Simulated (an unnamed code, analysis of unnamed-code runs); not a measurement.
## The antisite Na_Mo in Na2MoO4 (Fd-3m) at charge −5

Wanted: the geometry of Na_Mo at charge −5 in Na2MoO4 (Fd-3m), and the states that it brings. We take a cell of 56 host atoms with 1 Mo taken out and 1 Na put in.

Calculated with the unnamed code; plane-wave PAW DFT, PBEsol; relaxation and single points of a defect supercell at fixed charge in a uniform background.

**1. Set-up**

The cell holds 56 atoms: 17 Na, 7 Mo and 32 O. Cell: a = 9.086 Å, b = 9.086 Å, c = 9.086 Å, α = 90.0°, β = 90.0°, γ = 90.0°. It derives from Na2MoO4 (space group Fd-3m). Nearest the centre at fractional (0.500, 0.500, 0.500): Na20 at 0.00 Å, O30 at 1.77 Å, O39 at 1.77 Å, O36 at 1.77 Å, O49 at 1.77 Å, O26 at 3.74 Å, O27 at 3.74 Å, O25 at 3.74 Å. The cell carries charge −5.

Screening for the image-charge correction: ε∞ = 2.94, ε0 = 6.43, from a response run on this crystal (DFPT, PBEsol) at that run's own cell.

The cell's shortest repeat is 9.1 Å.

**2. Relaxing the atoms, PBEsol**

Each atom starts 0.05 Å or so off its site in a random direction: a symmetric start keeps its symmetry, and would miss off-centre moves and Jahn–Teller distortions. Forces are taken at the zone centre alone. The cell holds 5 electrons more than the neutral one, with a uniform background that keeps it neutral on the whole.

File qm5.relax_smeared/input.yaml:

```yaml
crystal:
  lattice:
    - [9.08573038, 0.0, 0.0]
    - [0.0, 9.08573038, 0.0]
    - [0.0, 0.0, 9.08573038]
  atoms:
    - { symbol: Na, position: [0.125, 0.125, 0.125] }
    - { symbol: Na, position: [0.125, 0.625, 0.625] }
    - { symbol: Na, position: [0.625, 0.125, 0.625] }
    - { symbol: Na, position: [0.625, 0.625, 0.125] }
    - { symbol: Na, position: [0.125, 0.375, 0.375] }
    - { symbol: Na, position: [0.125, 0.875, 0.875] }
    - { symbol: Na, position: [0.625, 0.375, 0.875] }
    - { symbol: Na, position: [0.625, 0.875, 0.375] }
    - { symbol: Na, position: [0.375, 0.375, 0.125] }
    - { symbol: Na, position: [0.375, 0.875, 0.625] }
    - { symbol: Na, position: [0.875, 0.375, 0.625] }
    - { symbol: Na, position: [0.875, 0.875, 0.125] }
    - { symbol: Na, position: [0.375, 0.125, 0.375] }
    - { symbol: Na, position: [0.375, 0.625, 0.875] }
    - { symbol: Na, position: [0.875, 0.125, 0.875] }
    - { symbol: Na, position: [0.875, 0.625, 0.375] }
    - { symbol: Mo, position: [0.0, 0.0, 0.5] }
    - { symbol: Mo, position: [0.0, 0.5, 0.0] }
    - { symbol: Mo, position: [0.5, 0.0, 0.0] }
    - { symbol: Mo, position: [0.5, 0.5, 0.5] }
    - { symbol: Mo, position: [0.25, 0.25, 0.75] }
    - { symbol: Mo, position: [0.25, 0.75, 0.25] }
    - { symbol: Mo, position: [0.75, 0.25, 0.25] }
    - { symbol: Mo, position: [0.75, 0.75, 0.75] }
    - { symbol: O, position: [0.36275759, 0.36275759, 0.86275759] }
    - { symbol: O, position: [0.36275759, 0.86275759, 0.36275759] }
    - { symbol: O, position: [0.86275759, 0.36275759, 0.36275759] }
    - { symbol: O, position: [0.86275759, 0.86275759, 0.86275759] }
    - { symbol: O, position: [0.38724241, 0.11275759, 0.11275759] }
    - { symbol: O, position: [0.38724241, 0.61275759, 0.61275759] }
    - { symbol: O, position: [0.88724241, 0.11275759, 0.61275759] }
    - { symbol: O, position: [0.88724241, 0.61275759, 0.11275759] }
    - { symbol: O, position: [0.11275759, 0.11275759, 0.38724241] }
    - { symbol: O, position: [0.11275759, 0.61275759, 0.88724241] }
    - { symbol: O, position: [0.61275759, 0.11275759, 0.88724241] }
    - { symbol: O, position: [0.61275759, 0.61275759, 0.38724241] }
    - { symbol: O, position: [0.11275759, 0.38724241, 0.11275759] }
    - { symbol: O, position: [0.11275759, 0.88724241, 0.61275759] }
    - { symbol: O, position: [0.61275759, 0.38724241, 0.61275759] }
    - { symbol: O, position: [0.61275759, 0.88724241, 0.11275759] }
    - { symbol: O, position: [0.13724241, 0.13724241, 0.86275759] }
    - { symbol: O, position: [0.13724241, 0.63724241, 0.36275759] }
    - { symbol: O, position: [0.63724241, 0.13724241, 0.36275759] }
    - { symbol: O, position: [0.63724241, 0.63724241, 0.86275759] }
    - { symbol: O, position: [0.13724241, 0.36275759, 0.63724241] }
    - { symbol: O, position: [0.13724241, 0.86275759, 0.13724241] }
    - { symbol: O, position: [0.63724241, 0.36275759, 0.13724241] }
    - { symbol: O, position: [0.63724241, 0.86275759, 0.63724241] }
    - { symbol: O, position: [0.38724241, 0.38724241, 0.38724241] }
    - { symbol: O, position: [0.38724241, 0.88724241, 0.88724241] }
    - { symbol: O, position: [0.88724241, 0.38724241, 0.88724241] }
    - { symbol: O, position: [0.88724241, 0.88724241, 0.38724241] }
    - { symbol: O, position: [0.36275759, 0.13724241, 0.63724241] }
    - { symbol: O, position: [0.36275759, 0.63724241, 0.13724241] }
    - { symbol: O, position: [0.86275759, 0.13724241, 0.13724241] }
    - { symbol: O, position: [0.86275759, 0.63724241, 0.63724241] }
  supercell: [1, 1, 1]
  defects: [{ substitution: { at: 19, symbol: Na } }]
total_charge: -5
basis:
  ecutwfc: 420
  xc_grid: 2
hamiltonian:
  xc: pbesol
kpoints:
  mp_grid: { grid: [1, 1, 1] }
scf:
  occupations: { method: fermi_dirac, width: 0.01 }
  max_iter: 80
output:
  forces: true
  charged_corrections: { epsilon: 2.94, static_epsilon: 6.43 }
relax:
  f_tol: 0.01
  max_steps: 80
  random_displacement: { amplitude: 0.05, seed: 4204 }
checkpoint:
  write: "../qm5.relax_smeared.run"
  compress: false
  write_wavefunctions: true
  write_every: 100000
```

Launch:

```bash
$ dft run input.yaml --threads 4 --pin off --max-ram 7536MiB --backend cpu --events-out ev --progress --plain --runs-dir out
```

Numbers of over 12 decimals in the logs are rounded to 6 here.

Log:

```text
[... repeated set-up lines and file paths are left out, and long positions are rounded to six places ...]
Engine: dft, aarch64-unknown-linux-gnu
Pseudopotentials: kind: paw
Pseudopotential: Na, paw, valence charge 9, recommended cutoff 420 eV (normal), Na.paw
Pseudopotential: Mo, paw, valence charge 14, recommended cutoff 420 eV (normal), Mo.paw
Pseudopotential: O, paw, valence charge 6, recommended cutoff 420 eV (normal), O.paw
Functional definition: PBEsol
  exchange = pbesol_x
  correlation = pbesol_c
Crystal: 56 atoms, lattice volume = 750.032 Å³
Basis set: ecut = 420 eV, 14771 PW (Γ), exchange–correlation on 128×128×128 points (8 copies of the dense FFT grid, shifted against one another)
Bands: 280, of which v1, the nominal top of the filled ones, is band 224 counted from 1 (223 counted from 0)
Symmetry: 1 space group operations
k-points: 1
Non-local potential: Na, projectors of the file, l = 0: 3, l = 1: 2, l = 2: 1
Non-local potential: Mo, projectors of the file, l = 0: 3, l = 1: 2, l = 2: 2, l = 3: 1
Non-local potential: O, projectors of the file, l = 0: 2, l = 1: 2, l = 2: 1
PAW form: soft (Blöchl's): semilocal exchange-correlation on the pseudo side does not see the compensation charge
PAW frozen core: Na, regenerated for the run's functional, and the local potential with it (the file was generated under x = pbe(κ = 0.804, μ = 0.219515), c = pbe(β = 0.066725))
PAW frozen core: Mo, regenerated for the run's functional, and the local potential with it (the file was generated under x = pbe(κ = 0.804, μ = 0.219515), c = pbe(β = 0.066725))
PAW frozen core: O, regenerated for the run's functional, and the local potential with it (the file was generated under x = pbe(κ = 0.804, μ = 0.219515), c = pbe(β = 0.066725))
PAW one-centre angular grid: Na, 110 points (default); XC on 64 Gauss nodes
PAW one-centre angular grid: Mo, 590 points (default); XC on 64 Gauss nodes
PAW one-centre angular grid: O, 110 points (default); XC on 64 Gauss nodes
Initial density: superposition of atomic densities (neutral atoms scaled as one to the charged cell's electrons: chi_scale 0, normalization atom), corrected by the library's trained network
Initial wavefunctions: pseudopotential atomic-orbital guess
Functional: x = pbesol(κ = 0.804, μ = 0.123457), c = pbesol(β = 0.046)
SCF iter   1: F=—  HF=-77310.498796 eV  |F-HF|=—  |Δ(HF+E_count)|=         —  Δρ=4.93e-2  dr2=3.69e1  ethr=1.77e-3  ⟨swp⟩=6.0  Hψ=932  notcnv=0  defer=31
preconditioner: auto → Resta (q_TF=auto, 2.504 Å⁻¹)  ε∞=3.6  [insulator: Δε(μ)=3.047 eV  Ē_g=15.838 eV  σ=0.010 eV  W_gap=1.00  n_scr=202 (ndim 8)  ℏωp=25.7 eV  f_vac=0.050  D(μ)=0.00/eV (n_scr^D=0)  ε∞_Penn≈3.6]
SCF iter   2: F=—  HF=-77307.507926 eV  |F-HF|=—  |Δ(HF+E_count)|=    2.99e0  Δρ=1.34e-1  dr2=3.22e2  ethr=1.77e-3  ⟨swp⟩=3.0  Hψ=511  notcnv=0  defer=48  recentre
SCF iter   3: F=—  HF=-77307.812316 eV  |F-HF|=—  |Δ(HF+E_count)|=   3.04e-1  Δρ=3.93e-2  dr2=2.95e1  ethr=1.77e-3  ⟨swp⟩=2.0  Hψ=437  notcnv=0  defer=41
SCF iter   4: F=—  HF=-77304.018043 eV  |F-HF|=—  |Δ(HF+E_count)|=    3.79e0  Δρ=2.67e-2  dr2=1.69e1  ethr=1.77e-3  ⟨swp⟩=2.0  Hψ=332  notcnv=0  defer=46
SCF iter   5: F=—  HF=-77301.502321 eV  |F-HF|=—  |Δ(HF+E_count)|=    2.52e0  Δρ=1.62e-2  dr2=5.74e0  ethr=1.77e-3  ⟨swp⟩=2.0  Hψ=329  notcnv=0  defer=49
SCF iter   6: F=—  HF=-77301.480408 eV  |F-HF|=—  |Δ(HF+E_count)|=   2.19e-2  Δρ=5.85e-2  dr2=7.34e1  ethr=1.28e-3  ⟨swp⟩=1.0  Hψ=322  notcnv=0  defer=49  recentre
SCF iter   7: F=—  HF=-77301.085177 eV  |F-HF|=—  |Δ(HF+E_count)|=   3.95e-1  Δρ=9.00e-3  dr2=2.37e0  ethr=1.28e-3  ⟨swp⟩=2.0  Hψ=329  notcnv=0  defer=42
SCF iter   8: F=—  HF=-77300.976943 eV  |F-HF|=—  |Δ(HF+E_count)|=   1.08e-1  Δρ=1.09e-2  dr2=2.55e0  ethr=5.29e-4  ⟨swp⟩=2.0  Hψ=337  notcnv=0  defer=42
SCF iter   9: F=—  HF=-77301.234086 eV  |F-HF|=—  |Δ(HF+E_count)|=   2.57e-1  Δρ=6.21e-2  dr2=8.22e1  ethr=5.29e-4  ⟨swp⟩=2.0  Hψ=257  notcnv=0  defer=42  recentre
SCF iter  10: F=—  HF=-77300.894124 eV  |F-HF|=—  |Δ(HF+E_count)|=   3.40e-1  Δρ=2.08e-2  dr2=8.26e0  ethr=5.29e-4  ⟨swp⟩=1.0  Hψ=322  notcnv=0  defer=42
SCF iter  11: F=—  HF=-77300.860380 eV  |F-HF|=—  |Δ(HF+E_count)|=   3.37e-2  Δρ=5.08e-3  dr2=2.92e-1  ethr=5.29e-4  ⟨swp⟩=1.0  Hψ=238  notcnv=0  defer=42
SCF iter  12: F=—  HF=-77300.893310 eV  |F-HF|=—  |Δ(HF+E_count)|=   3.29e-2  Δρ=1.81e-2  dr2=5.93e0  ethr=6.51e-5  ⟨swp⟩=1.0  Hψ=238  notcnv=0  defer=42  recentre
SCF iter  13: F=—  HF=-77301.004551 eV  |F-HF|=—  |Δ(HF+E_count)|=   1.11e-1  Δρ=4.42e-2  dr2=4.14e1  ethr=6.51e-5  ⟨swp⟩=1.0  Hψ=322  notcnv=0  defer=42
SCF iter  14: F=—  HF=-77300.845639 eV  |F-HF|=—  |Δ(HF+E_count)|=   1.59e-1  Δρ=5.00e-3  dr2=1.51e-1  ethr=6.51e-5  ⟨swp⟩=2.0  Hψ=342  notcnv=0  defer=42
SCF iter  15: F=—  HF=-77300.840622 eV  |F-HF|=—  |Δ(HF+E_count)|=   5.02e-3  Δρ=4.57e-3  dr2=3.18e-1  ethr=3.38e-5  ⟨swp⟩=1.0  Hψ=238  notcnv=0  defer=42
SCF iter  16: F=—  HF=-77300.834132 eV  |F-HF|=—  |Δ(HF+E_count)|=   6.49e-3  Δρ=3.68e-3  dr2=2.38e-1  ethr=3.38e-5  ⟨swp⟩=2.0  Hψ=245  notcnv=0  defer=42
SCF iter  17: F=—  HF=-77300.831903 eV  |F-HF|=—  |Δ(HF+E_count)|=   2.23e-3  Δρ=2.53e-3  dr2=8.62e-2  ethr=3.38e-5  ⟨swp⟩=1.0  Hψ=238  notcnv=0  defer=42
SCF iter  18: F=—  HF=-77300.829959 eV  |F-HF|=—  |Δ(HF+E_count)|=   1.94e-3  Δρ=2.41e-3  dr2=1.12e-1  ethr=1.92e-5  ⟨swp⟩=1.0  Hψ=238  notcnv=0  defer=42
SCF iter  19: F=—  HF=-77300.828379 eV  |F-HF|=—  |Δ(HF+E_count)|=   1.58e-3  Δρ=1.81e-3  dr2=6.84e-2  ethr=1.92e-5  ⟨swp⟩=1.0  Hψ=238  notcnv=0  defer=42
SCF iter  20: F=—  HF=-77300.827262 eV  |F-HF|=—  |Δ(HF+E_count)|=   1.12e-3  Δρ=1.08e-3  dr2=1.69e-2  ethr=1.53e-5  ⟨swp⟩=1.0  Hψ=238  notcnv=0  defer=42
SCF iter  21: F=—  HF=-77300.826889 eV  |F-HF|=—  |Δ(HF+E_count)|=   3.73e-4  Δρ=1.05e-3  dr2=2.21e-2  ethr=3.78e-6  ⟨swp⟩=1.0  Hψ=238  notcnv=0  defer=42
SCF iter  22: F=—  HF=-77300.826495 eV  |F-HF|=—  |Δ(HF+E_count)|=   3.94e-4  Δρ=5.20e-4  dr2=4.10e-3  ethr=3.78e-6  ⟨swp⟩=1.0  Hψ=238  notcnv=0  defer=42
SCF iter  23: F=—  HF=-77300.826417 eV  |F-HF|=—  |Δ(HF+E_count)|=   7.76e-5  Δρ=1.78e-4  dr2=4.81e-4  ethr=9.15e-7  ⟨swp⟩=1.0  Hψ=238  notcnv=0  defer=42
SCF iter  24: F=—  HF=-77300.832683 eV  |F-HF|=—  |Δ(HF+E_count)|=   6.27e-3  Δρ=1.52e-4  dr2=3.83e-4  ethr=1.07e-7  ⟨swp⟩=2.0  Hψ=456  notcnv=0  defer=42
SCF iter  25: F=—  HF=-77300.832682 eV  |F-HF|=—  |Δ(HF+E_count)|=   1.67e-6  Δρ=9.20e-5  dr2=1.41e-4  ethr=8.55e-8  ⟨swp⟩=1.0  Hψ=238  notcnv=0  defer=42
SCF iter  26: F=—  HF=-77300.832680 eV  |F-HF|=—  |Δ(HF+E_count)|=   1.67e-6  Δρ=3.61e-5  dr2=1.49e-5  ethr=3.16e-8  ⟨swp⟩=1.0  Hψ=238  notcnv=0  defer=42
SCF iter  27: F=—  HF=-77300.832680 eV  |F-HF|=—  |Δ(HF+E_count)|=   3.45e-7  Δρ=2.60e-5  dr2=8.61e-6  ethr=3.32e-9  ⟨swp⟩=1.0  Hψ=238  notcnv=0  defer=42
SCF iter  28: F=—  HF=-77300.832680 eV  |F-HF|=—  |Δ(HF+E_count)|=   1.30e-7  Δρ=1.72e-5  dr2=3.96e-6  ethr=1.92e-9  ⟨swp⟩=1.0  Hψ=238  notcnv=0  defer=42
SCF iter  29: F=-77300.832677 eV  HF=-77300.832679 eV  |F-HF|=2.15e-6  |Δ(HF+E_count)|=   1.05e-7  Δρ=1.36e-5  dr2=2.34e-6  ethr=5.58e-10  ⟨swp⟩=3.0  Hψ=704  notcnv=0
SCF 1 converged in 29 iterations: F = -77300.832677 eV  dr2 = 2.34e-6
  greatest PAW one-centre occupation: 1.005 electrons in one spin orbital (limit 2), on the Na atom at site 19 (counted from 0), in its partial waves of l = 1
relax step   1: F+E_penalty+E_count = -77300.83267725 eV  Δ(F+E_penalty+E_count) = +0.000e0 eV  max|allowed force component| = 4.761e0 eV/Å  Δτ_max = 0.0000 Å  (29 SCF iters, dr2 threshold 2.50e-6 eV, accepted)
[... the SCF cycles and remarks between the steps are left out from here to the last step ...]
relax step   2: F+E_penalty+E_count = -77305.55056456 eV  Δ(F+E_penalty+E_count) = -4.718e0 eV  max|allowed force component| = 2.917e0 eV/Å  Δτ_max = 0.1716 Å  (21 SCF iters, dr2 threshold 1.00e-4 eV, accepted)
relax step   3: F+E_penalty+E_count = -77307.79695944 eV  Δ(F+E_penalty+E_count) = -2.246e0 eV  max|allowed force component| = 8.533e-1 eV/Å  Δτ_max = 0.1927 Å  (10 SCF iters, dr2 threshold 1.00e-4 eV, accepted)
relax step   4: F+E_penalty+E_count = -77308.17634900 eV  Δ(F+E_penalty+E_count) = -3.794e-1 eV  max|allowed force component| = 1.752e-1 eV/Å  Δτ_max = 0.1305 Å  (8 SCF iters, dr2 threshold 6.23e-5 eV, accepted)
relax step   5: F+E_penalty+E_count = -77308.19898367 eV  Δ(F+E_penalty+E_count) = -2.263e-2 eV  max|allowed force component| = 1.948e-2 eV/Å  Δτ_max = 0.0361 Å  (8 SCF iters, dr2 threshold 1.92e-6 eV, accepted)
SCF iter   1: F=—  HF=-77308.201254 eV  |F-HF|=—  |Δ(HF+E_count)|=         —  Δρ=6.45e-4  dr2=2.18e-3  ethr=8.63e-6  ⟨swp⟩=5.0  Hψ=576  notcnv=0  defer=42
SCF iter   2: F=—  HF=-77308.200879 eV  |F-HF|=—  |Δ(HF+E_count)|=   3.75e-4  Δρ=3.79e-4  dr2=6.56e-4  ethr=4.87e-7  ⟨swp⟩=2.0  Hψ=332  notcnv=0  defer=42
SCF iter   3: F=—  HF=-77308.200759 eV  |F-HF|=—  |Δ(HF+E_count)|=   1.20e-4  Δρ=2.16e-4  dr2=3.35e-4  ethr=1.47e-7  ⟨swp⟩=2.0  Hψ=364  notcnv=0  defer=42
SCF iter   4: F=—  HF=-77308.200703 eV  |F-HF|=—  |Δ(HF+E_count)|=   5.51e-5  Δρ=8.00e-5  dr2=5.75e-5  ethr=7.47e-8  ⟨swp⟩=2.0  Hψ=338  notcnv=0  defer=42
SCF iter   5: F=—  HF=-77308.199559 eV  |F-HF|=—  |Δ(HF+E_count)|=   1.14e-3  Δρ=3.05e-5  dr2=6.18e-6  ethr=1.28e-8  ⟨swp⟩=2.0  Hψ=455  notcnv=0  defer=42
SCF iter   6: F=—  HF=-77308.199561 eV  |F-HF|=—  |Δ(HF+E_count)|=   1.43e-6  Δρ=1.34e-5  dr2=1.32e-6  ethr=1.38e-9  ⟨swp⟩=2.0  Hψ=338  notcnv=0  defer=42
SCF iter   7: F=—  HF=-77308.199561 eV  |F-HF|=—  |Δ(HF+E_count)|=   3.28e-7  Δρ=1.00e-5  dr2=1.07e-6  ethr=2.95e-10  ⟨swp⟩=2.0  Hψ=365  notcnv=0  defer=42
SCF iter   8: F=-77308.199561 eV  HF=-77308.199561 eV  |F-HF|=3.76e-8  |Δ(HF+E_count)|=   9.51e-8  Δρ=3.20e-6  dr2=8.91e-8  ethr=2.23e-11  ⟨swp⟩=2.0  Hψ=846  notcnv=0
SCF 6 converged in 8 iterations: F = -77308.199561 eV  dr2 = 8.91e-8
relax step   6: F+E_penalty+E_count = -77308.19956087 eV  Δ(F+E_penalty+E_count) = -5.772e-4 eV  max|allowed force component| = 2.678e-3 eV/Å  Δτ_max = 0.0082 Å  (8 SCF iters, accepted)
NSCF: frozen V_eff on 1 k-points
the band table was solved once a step of the walk had ended and its energy, with any forces and stress, was formed, with the checks that follow a solve (1074 applications of the Hamiltonian). They found nothing against the state; [...]
SCF converged after 8 iterations
Free energy (F): -77308.199561 eV
Harris-Foulkes:  -77308.199561 eV  (|F-HF|=3.76e-8)
Internal energy: -77308.199561 eV  (E = F + TS)
E sigma→0 (E₀):  -77308.199561 eV
Fermi energy:    7.449667 eV
--- Per-component energies (eV) ---
  E_band       = -5548.187648
  E_kinetic    = 10773.781155
  E_local      = -42078.693944  (includes V_loc(G=0)·N_el)
  E_nonlocal   = 4537.381617
  E_hartree    = 14751.396741
  E_xc         = -4292.132483
  E_vxc        = -5474.293241  (∫ρ·V_xc dr)
  E_paw        = -31184.393952  (= ΣΔE_a)
  E_vpaw       = -2809.234588  (= ΣTr[D̂ρ^β])
  E_aug_tail   = 0.079250  (compensation charges beyond the density's cutoff)
  E_ewald      = -29819.142046
  E_core_change = 3.524102  (= ΣΔE_core)
  E_smearing   = -0.000000  (= −TS)
  E_closure    = -0.000000  (closes the sum)
  E_deformation_potential = -68.363858  (in the stress; not in F)
  Σ components = -77308.199561   (vs F -77308.199561, Δ=0.00e0)
--- Forces (eV/Å), atoms counted from 1 ---
  atom   1  Na    -0.00043891    -0.00110143    -0.00132483
  atom   2  Na    -0.00062104     0.00020180     0.00028280
  [... 17 atoms left out ...]
  atom  20  Na     0.00022305    -0.00051219     0.00069837
  [... 4 atoms left out ...]
  atom  25  O     -0.00001018     0.00033681    -0.00074793
  atom  26  O     -0.00045052    -0.00133070    -0.00116475
  atom  27  O     -0.00176012    -0.00066068    -0.00044916
  [... 2 atoms left out ...]
  atom  30  O     -0.00000717     0.00006162     0.00005174
  [... 5 atoms left out ...]
  atom  36  O     -0.00032648    -0.00074886     0.00043915
  [... 2 atoms left out ...]
  atom  39  O     -0.00032247     0.00009725     0.00039537
  [... 8 atoms left out ...]
  atom  48  O      0.00058420    -0.00149311    -0.00001118
  atom  49  O     -0.00003773    -0.00015965     0.00090321
  [... 6 atoms left out ...]
  atom  56  O     -0.00114833     0.00002479     0.00038716
  max |Σ_I F_I| component: 6.88e-6 eV/Å
--- Charged-cell corrections in eV (Makov–Payne, q = -5.000 e, ε = 6.430) ---
  F (periodic)     = -77308.199561  (uncorrected; the corrections below are reported, never added to it)
  E_corr1          = +8.741699  (monopole, q²α_M/2εL)
  F Makov-Payne    = -77299.457861  (F + E_corr1; no measured alignment; for a localised charge, not one spread in a band: unchecked)
  no potential alignment in this run, which stands beside a crystal: run the host's input off dft write-host-input, and read the two finished runs by dft place-levels (neither reads a slab, a wire or a sheet, whose cell leaves a vacuum)
--- Band table (eV) ---
  k-point 0: bands = ["-56.9141", "-56.9141", "-56.9139", "-56.9138", [... 272 left out ...] "13.8758", "13.8760", "14.1601", "14.3400"]
--- Relaxed structure (6 steps of the walk, 6 accepted, 0 SCFs on fresh bases) ---
  F+E_penalty+E_count = -77308.19956087 eV   max|allowed force component| = 2.678e-3 eV/Å
  atoms:
    - { symbol: Na, position: [0.131826, 0.132063, 0.131018] }
    - { symbol: Na, position: [0.131849, 0.621208, 0.620061] }
    [... 17 atoms left out ...]
    - { symbol: Na, position: [0.500219, 0.500422, 0.499108] }
    [... 4 atoms left out ...]
    - { symbol: O, position: [0.354808, 0.354944, 0.873974] }
    - { symbol: O, position: [0.354702, 0.875195, 0.353811] }
    - { symbol: O, position: [0.875024, 0.354912, 0.353754] }
    [... 2 atoms left out ...]
    - { symbol: O, position: [0.358299, 0.642229, 0.641093] }
    [... 5 atoms left out ...]
    - { symbol: O, position: [0.642113, 0.642421, 0.357259] }
    [... 2 atoms left out ...]
    - { symbol: O, position: [0.642169, 0.358505, 0.640993] }
    [... 8 atoms left out ...]
    - { symbol: O, position: [0.645636, 0.875149, 0.644712] }
    - { symbol: O, position: [0.358343, 0.358496, 0.357168] }
    [... 6 atoms left out ...]
    - { symbol: O, position: [0.874971, 0.645804, 0.644674] }
```

It took 34 s on 4 threads of Arm Neoverse V2, shared host; peak memory 1 GiB; 2 min of CPU time.

Relaxation path:

```csv
step,energy less that of the first step (eV),largest force component (eV/Å)
1,0.0000,4.7611
2,-4.7179,2.9167
3,-6.9643,0.8533
4,-7.3437,0.1752
5,-7.3663,0.0195
6,-7.3669,0.0027
```

The atoms that moved most (Å, from the sites as typed, ahead of the random displacement, the mean shift of all atoms taken out):

```csv
atom,dx,dy,dz,length
O36,0.265,0.266,-0.265,0.460
O49,-0.264,-0.265,-0.266,0.459
O30,-0.265,0.264,0.264,0.458
O39,0.265,-0.265,0.263,0.458
O54,-0.075,0.075,-0.109,0.153
O47,0.075,-0.075,-0.110,0.152
O27,0.110,-0.075,-0.075,0.152
O26,-0.075,0.110,-0.074,0.152
```

The largest force component ends at 0.0027 eV/Å, within the tolerance of 0.01 eV/Å. The energy fell by 7.37 eV, counted from the randomly displaced start.

Neighbours of Na20 at the end:

```csv
atom,distance (Å)
O30,2.233
O49,2.233
O36,2.233
O39,2.233
Na16,3.688
Na4,3.688
Na5,3.688
Na13,3.688
Na10,3.689
Na7,3.689
Na8,3.689
Na9,3.689
Na3,3.690
Na14,3.690
Na2,3.690
Na11,3.690
```

(Continued in part 2 of 2.)

[Logs are printed without paths, hosts, clocks, repeated set-up lines and the standing remarks that a program may print on its own settings, such as how far it seeks lower states.]

[Hosts, paths, dates, database ids (printed as entryN), source tags and the programs' standing remarks are cut or masked in the printed files.]

[A defect's name tells the site on which it was built; relaxed atoms can leave that site.]

[For some hosts the program warned that the k-mesh of the response run may be too coarse for force constants and the static dielectric constant; such warnings are not shown here.]
